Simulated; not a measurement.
# Vacancy migration in niobium: barrier, hop rate and diffusion length from one point on the flank of the path

When cold-worked or irradiated niobium is annealed, its recovery depends on how fast vacancies move. A vacancy moves when a neighbouring atom jumps into it, and the rate depends exponentially on the barrier. This estimate uses the energy at one early point of the jump and the length of the path, but no energy from near the top.

| quantity | symbol | value | unit | origin |
| --- | --- | --- | --- | --- |
| length of the path in configuration space (all atoms) | $\ell$ | 2.781 | Å | computed [1] |
| path length at an early image | $x_1$ | 0.4640 | Å | computed [1] |
| energy of that image above the minimum | $E_1$ | 0.1885 | eV | computed [1] |
| distance between the two lattice sites, the vacancy's step | $a$ | 2.865 | Å | from the host lattice |
| mass of Nb | $M$ | 92.91 | u | tabulated atomic mass |
| temperature | $T$ | 500 | K | chosen condition |
| anneal time | $t$ | 60 | s | chosen condition |

[1] Computed: unnamed code, plane-wave PAW DFT, PBE; nudged elastic band between two relaxed defect structures.

Constants: $e$ = 1.6022×10⁻¹⁹ C; $u$ = 1.6605×10⁻²⁷ kg; $k_B$ = 8.6173×10⁻⁵ eV/K.

The path length, the early point and its energy come from a nudged elastic band in a supercell of 32 sites. The estimate therefore tests the assumed shape of the profile, not the density functional. The path is shorter than the lattice step because the neighbours of a vacancy relax towards it, so the jumping atom starts and ends displaced inwards.

## The sinusoidal barrier

Let $x$ be the distance along the path, with equal minima at $0$ and $\ell$. The two ends are equivalent, so $E(x)=E(\ell-x)$. Repeated periodically, the profile is even about each minimum and has the Fourier series

$$E(x)=\sum_n A_n\sin^2\frac{n\pi x}{\ell}.$$

The first approximation keeps only $n=1$, whose amplitude is the barrier $E_b$. Setting $E(x_1)=E_1$ gives, with the angle in radians,

$$E_b^{\rm sin}=\frac{E_1}{\sin^2(\pi x_1/\ell)}=\frac{0.1885\ \text{eV}}{\sin^2(\pi\times0.4640/2.781)}=0.7525\ \text{eV}.$$

## The ceiling from two parabolas

If each well stays harmonic, $E_1=\tfrac12kx_1^2$, and

$$k=\frac{2E_1}{x_1^2}=\frac{2\times0.1885}{0.4640^2}=1.751\ \text{eV/Å}^2.$$

The parabolas $\tfrac12kx^2$ and $\tfrac12k(x-\ell)^2$ are equal at $x=\ell/2$, where their height is

$$E_b^{\rm par}=\frac{k\ell^2}{8}=\frac{1.751\times2.781^2}{8}=1.693\ \text{eV}.$$

This is an upper bound provided that the real profile stays below the extrapolated parabola beyond $x_1$. A smooth path normally does, because its curvature must change sign before the top.

## What the crystal does to the top

In a body-centred cubic crystal the jumping atom squeezes through two triangles of neighbours, one third and two thirds of the way along. Midway between them it has more room. This argues for a top broader than a sinusoid's, which the second Fourier term can describe. With $s=\sin^2(\pi x/\ell)$ and $A_2=\beta A_1$,

$$E=A_1s+4\beta A_1s(1-s).$$

At the midpoint $s=1$ and $E=A_1$. A small angle $\varphi$ away from it, $s\approx1-\varphi^2$, so

$$E\approx A_1-A_1(1-4\beta)\varphi^2.$$

The top is flat at $\beta=1/4$ and splits into two humps above that. At the early point $s\approx1/4$, hence

$$A_1\approx\frac{E_b^{\rm sin}}{1+3\beta}.$$

The barrier is thus about 0.75 eV for a pure sinusoid and 0.43 eV for a flat top. The early point cannot fix $\beta$. I take the middle of the range, $\beta=1/8$, as a judgement based on the geometry:

$$E_b\approx\frac{0.7525\ \text{eV}}{11/8}\approx0.55\ \text{eV}.$$

## From barrier to hop rate

In classical transition-state theory, the rate in one direction is the thermal flux through the top divided by the population of the well. Assuming that the vibrations transverse to the path are the same at the minimum and at the top, they cancel, leaving

$$\Gamma=\frac{\int_0^\infty v\,e^{-Mv^2/2k_BT}dv}{\int_{-\infty}^{\infty}e^{-Mv^2/2k_BT}dv}\;\frac{e^{-E_b/k_BT}}{\int_{-\infty}^{\infty}e^{-k_0x^2/2k_BT}dx}.$$

The first factor is $\sqrt{k_BT/2\pi M}$ and the last integral is $\sqrt{2\pi k_BT/k_0}$. Therefore

$$\Gamma=\nu e^{-E_b/k_BT},\qquad \nu=\frac1{2\pi}\sqrt{\frac{k_0}{M}}.$$

For the sinusoid, $E\approx E_b\pi^2x^2/\ell^2$ near the minimum, so $k_0=2\pi^2E_b/\ell^2$ and

$$\nu=\frac1\ell\sqrt{\frac{E_b}{2M}}.$$

The mass here is exactly that of one Nb atom, however many atoms share the motion: all have the same mass, and $\ell$ counts the displacements of all of them.

With the uncorrected sinusoidal barrier,

$$\nu=\frac{1}{2.781\times10^{-10}\ \text{m}}\sqrt{\frac{0.7525\times1.6022\times10^{-19}\ \text{J}}{2\times92.91\times1.6605\times10^{-27}\ \text{kg}}}=2.25\ \text{THz},$$

$$\Gamma=2.25\times10^{12}\ \text{s}^{-1}\,\exp\!\left(-\frac{0.7525}{8.6173\times10^{-5}\times500}\right)=5.85\times10^{4}\ \text{s}^{-1}.$$

Lowering the barrier by 0.2 eV multiplies the exponential by about 100 at 500 K, while $\nu\propto\sqrt{E_b}$ falls by about 14%. The rate rises by a factor of about 90, to $5\times10^6\ \text{s}^{-1}$.

## How far the vacancy travels

On a chain, hops of $\pm a$ occur at a total rate $2\Gamma$. Their signs are independent, so the cross terms average to zero and $\langle X^2\rangle=2\Gamma a^2t$. Comparison with $\langle X^2\rangle=2Dt$ gives $D=a^2\Gamma$. For the uncorrected sinusoid,

$$D=(2.865\times10^{-8}\ \text{cm})^2\times5.85\times10^4\ \text{s}^{-1}=4.80\times10^{-11}\ \text{cm}^2/\text{s},$$

$$L=\sqrt{2Dt}=\sqrt{2\times4.80\times10^{-11}\times60}\ \text{cm}=759\ \text{nm}.$$

The corrected barrier raises $D$ to about $4\times10^{-9}\ \text{cm}^2/\text{s}$ and $L$ to about 7 µm. In the crystal a vacancy has eight neighbours instead of two, so $\langle R^2\rangle=8\Gamma a^2t$ and its r.m.s. distance is twice the chain value, about 14 µm. Impurities that trap vacancies, and dislocations or grain boundaries that absorb them, shorten this distance.

## Committed values

These are predictions for the converged band with a climbing image, not for a measured specimen.

- **Barrier from the sinusoid, corrected for the broad top:** 0.55 eV, with an error bar of ±0.2 eV. The upper end is the pure sinusoid; the lower end allows for a flat or double-humped top.
- **Barrier from the crossing parabolas:** 1.69 eV, with an error bar of +0 and −1.4 eV. It is committed as a ceiling, and I expect it to be about 1.1 eV too high.
- **Hop rate in one direction at 500 K:** $5\times10^6\ \text{s}^{-1}$, uncertain by a factor of 100 either way. Nearly all of this comes from the 0.2 eV doubt in the barrier. The corresponding diffusion length is uncertain by a factor of 10 either way.

## The correction spoiled the estimate

| quantity | by hand | reference | unit | hand value less reference |
| --- | --- | --- | --- | --- |
| barrier: sinusoid against the climbing image of the converged band | 0.7525 | 0.7631 (a) | eV | −0.011 (−1.4 %) |
| barrier: crossing parabolas against the climbing image | 1.693 | 0.7631 (a) | eV | +0.930 (+122 %) |
| hop rate, against the same rate law with the climbing-image barrier and the frequency that it implies | 58500 | 46100 (a) | 1/s | +12400 (+27 %) |

(a) Full calculation, as in [1].

The table lists the uncorrected sinusoid, but I committed to 0.55 ± 0.2 eV. The full calculation lies 0.21 eV above that value, just outside the bar. The committed hop rate of $5\times10^6\ \text{s}^{-1}$ is too high by a factor of about 110, also just outside its bar. The ceiling from the parabolas held, but its bar was too wide for this to mean much.

The cause is my correction for a broad top. Without it, the barrier misses by only 0.011 eV. In the two-term profile, the reference requires $\beta\approx-0.005$, where I had chosen $1/8$. The two triangles of neighbours are real, but they did not justify that number. My bar also left no room for a top sharper than the sinusoid's. The other images of the computed band follow a sinusoid of the computed height to within about 0.01 eV, with no sign of a broad or double-humped top.

I also made a smaller mistake in the rate. The second Fourier term changes the curvature of the well, so with $\beta=1/8$ the frequency should have risen by about 4%, not fallen by 14%. This is minor beside the error in the exponential.

The parabolas overshoot as a sinusoid says they should. Their crossing is 2.25 times the sinusoidal barrier and 2.22 times the computed one.

## What the agreement is worth

The early point and the reference belong to the same band, so the close result for the plain sinusoid supports its shape for this hop, not the accuracy of the computed barrier for real niobium. In so small a cell the vacancy and the jumping atom interact with their periodic images, which can shift the barrier either way. A shift of 0.1 eV would change the rate at 500 K by a factor of about 10.

The rate comparison is no independent test, since both sides use the same law: its 27% difference is the barrier's miss passed through the exponential. Both sides also leave out any stiffening of the transverse vibrations at the saddle, which would lower the true rate.

With the reference rate, the vacancy travels about 0.7 µm along the chain in 60 s, or about 1.3 µm in the crystal if nothing traps it. My corrected lengths of 7 and 14 µm were about ten times too long.

Wall times in the study that this comes from, which may hold more runs than are used here (PBE, Nb, 31 atoms, k-mesh 4×4×4, cutoff 420 eV), all on 4 threads of Arm Neoverse V2, shared host:

| run | runs | wall time |
| --- | --- | --- |
| relaxation of atoms | 2 | 91 to 93 s each |
| nudged elastic band | 1 | 76 min |

[Starting structures of one or more of these runs were taken from the Crystallography Open Database.]
